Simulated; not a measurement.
## Mg2Ge (Fm-3m): free strain along [111] against strain, fitted and tested on a withheld row

The database entry behind the starting cell differs from later determinations by our own check (0.1 to 0.3 % short, probably kX units), so it need not match the best structure at ambient conditions.

System: Mg2Ge (Fm-3m), 2 Mg and 1 Ge in the cell. From the study “Mg2Ge (Fm-3m) under biaxial strain in the (111) plane”.

Method: DFT PBEsol, scalar-relativistic, plane waves, PAW; PAW set soft_1. Settings shared by all rows: cutoff 420 eV, Gaussian occupations, smearing width 0.01 eV. The PAW files were made for PBE; the program adapts parts of them to the functional of the run, but their partial waves stay those of PBE, an approximation that was not tested in this session. Only the zone centre was solved, so an instability at another wavevector cannot show here.

Stress is positive in compression; energies are extrapolated to zero smearing, and E0 is that at rest; the edges not held and the atoms are relaxed in each cell; all runs use 12×12×12 k points and Gaussian smearing of 0.01 eV.

Computed values, one withheld:

```csv
strain (%),free strain along [111] (%)
-4,1.911
-3,1.354
-2,0.883
-1,0.427
0,0.000
1,-0.404
2,?
3,-1.204
4,-1.606
```

Q: What free strain along [111] should the row at strain = 2 % hold? Fit a suitable law to the other rows.

**Law.** A free edge answers a strain in proportion at first, so a cubic holds the ratio and its change. In symbols, y = c0 + c1 x + c2 x² + c3 x³, both in %, with free strain along [111] in %.

**Fit.** Least squares on 8 rows gives c0 = 4.8168e-4, c1 = -0.41297, c2 = 0.0092509 and c3 = -0.001644.

```csv
strain (%),computed,fit,computed − fit
-4,1.911,1.9056,0.0054
-3,1.354,1.3670,-0.0130
-2,0.883,0.8766,0.0064
-1,0.427,0.4243,0.0027
0,0.000,0.0005,-0.0005
1,-0.404,-0.4049,0.0009
3,-1.204,-1.1996,-0.0044
4,-1.606,-1.6086,0.0026
```

At zero strain the ratio is −c1 = 0.413, the biaxial relaxation ratio of this plane.

**Prediction.** At strain = 2 % the law predicts -0.8016 %. The computed value is -0.818 %, 0.0164 below the prediction (2.0 % of it). The row lies between fitted rows, so this is an interpolation. The miss is 2.8 times the rms residual of the fit, 0.0059.

Wall times in the study that this comes from, which may hold more runs than are used here (PBEsol, Mg2Ge, 3 atoms, cutoff 420 eV), all on 4 threads of AMD EPYC 9R14 (Zen 4), shared host:

| run | k-mesh | runs | wall time |
| --- | --- | --- | --- |
| cell relaxation | 10×10×10 | 1 | 2.3 s |
| cell relaxation | 12×12×12 | 9 | 2 to 9.9 s each |
| DFPT phonons | 12×12×12 | 9 | 9.7 to 33 s each |

[Logs are printed without paths, hosts, clocks, repeated set-up lines and the standing remarks that a program may print on its own settings, such as how far it seeks lower states.]

[Hosts, paths, dates, database ids (printed as entryN), source tags and the programs' standing remarks are cut or masked in the printed files.]
